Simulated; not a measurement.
Consider HgI2 (model structure).

The cell holds 3 atoms: 1 Hg and 2 I. Cell: a = 4.374 Å, b = 4.374 Å, c = 18.480 Å, α = 90.0°, β = 90.0°, γ = 60.0°. All Cd replaced by Hg in a single layer of CdI2. Vacuum lies along c.

```
Hg I
1.0
     4.37442    0.00000    0.00000
     2.18721    3.78835    0.00000
     0.00000    0.00000   18.48000
Hg I
1 2
Direct
  0.00000 0.00000 0.50000
  0.66667 0.66667 0.40583
  0.33333 0.33333 0.59417
```

Computed with an electronic-structure code: DFT, LDA, plane-wave PAW, default files, scalar-relativistic, independent-particle optical response without local fields. Settings: response mesh 12×12×1, line width 0.05 eV, cutoff 420 eV, fixed occupations, geometry relaxed. Values taken over the cell's volume include its vacuum. Excitons and phonon-assisted transitions are missing, and so are local fields; LDA gaps are as a rule too small, which pulls the onset down and the polarisability up, while the missing spin-orbit coupling works the other way with such heavy atoms.

Question: What does the calculation give for the absorbance of the free sheet against photon energy?

Light drives vertical transitions, so the absorption sets in only above the least direct gap, 1.48 eV, apart from the broadening. Distinct peaks of the absorbance of the free sheet, E ∥ x or y stand at 2.90, 5.00, 6.35, 6.55 and 6.95 eV; the one at 5 eV is strongest. It passes 3 % of its top at 2 eV.

The absorbance of the free sheet, E ∥ x or y has structure finer than the step of the table below, so its rows give means over 0.5 eV, whole bins alone (the curve runs from 0 to 12 eV). Peaks (eV: height): 2.90: 22.6, 4.20: 9.27, 5.00: 23.7, 6.35: 20.8, 6.55: 16.2, 6.95: 14.2, 8.20: 13.8.

The absorbance of the free sheet, E ∥ x or y by photon energy; means over each step:

| photon energy (eV) | absorbance of the free sheet, E ∥ x or y (%) |
| --- | --- |
| 1.0 | 0 |
| 1.5 | 0.0869 |
| 2.0 | 1.70 |
| 2.5 | 5.33 |
| 3.0 | 13.6 |
| 3.5 | 6.64 |
| 4.0 | 6.86 |
| 4.5 | 3.19 |
| 5.0 | 13.1 |
| 5.5 | 8.25 |
| 6.0 | 8.48 |
| 6.5 | 14.1 |
| 7.0 | 10.9 |
| 7.5 | 6.98 |
| 8.0 | 9.18 |
| 8.5 | 10.7 |
| 9.0 | 8.04 |
| 9.5 | 6.87 |
| 10.0 | 7.42 |
| 10.5 | 6.47 |
| 11.0 | 6.03 |
| 11.5 | 6.17 |

The run (SCF and optical response, LDA, HgI2, 3 atoms, k-mesh 7×7×1, cutoff 420 eV, dense mesh 12×12×1) took 13 s on 4 threads of AMD EPYC 9R45 (Zen 5), shared host.

[Logs are printed without paths, hosts, clocks, repeated set-up lines and the standing remarks that a program may print on its own settings, such as how far it seeks lower states.]

[Hosts, paths, dates, database ids (printed as entryN), source tags and the programs' standing remarks are cut or masked in the printed files.]
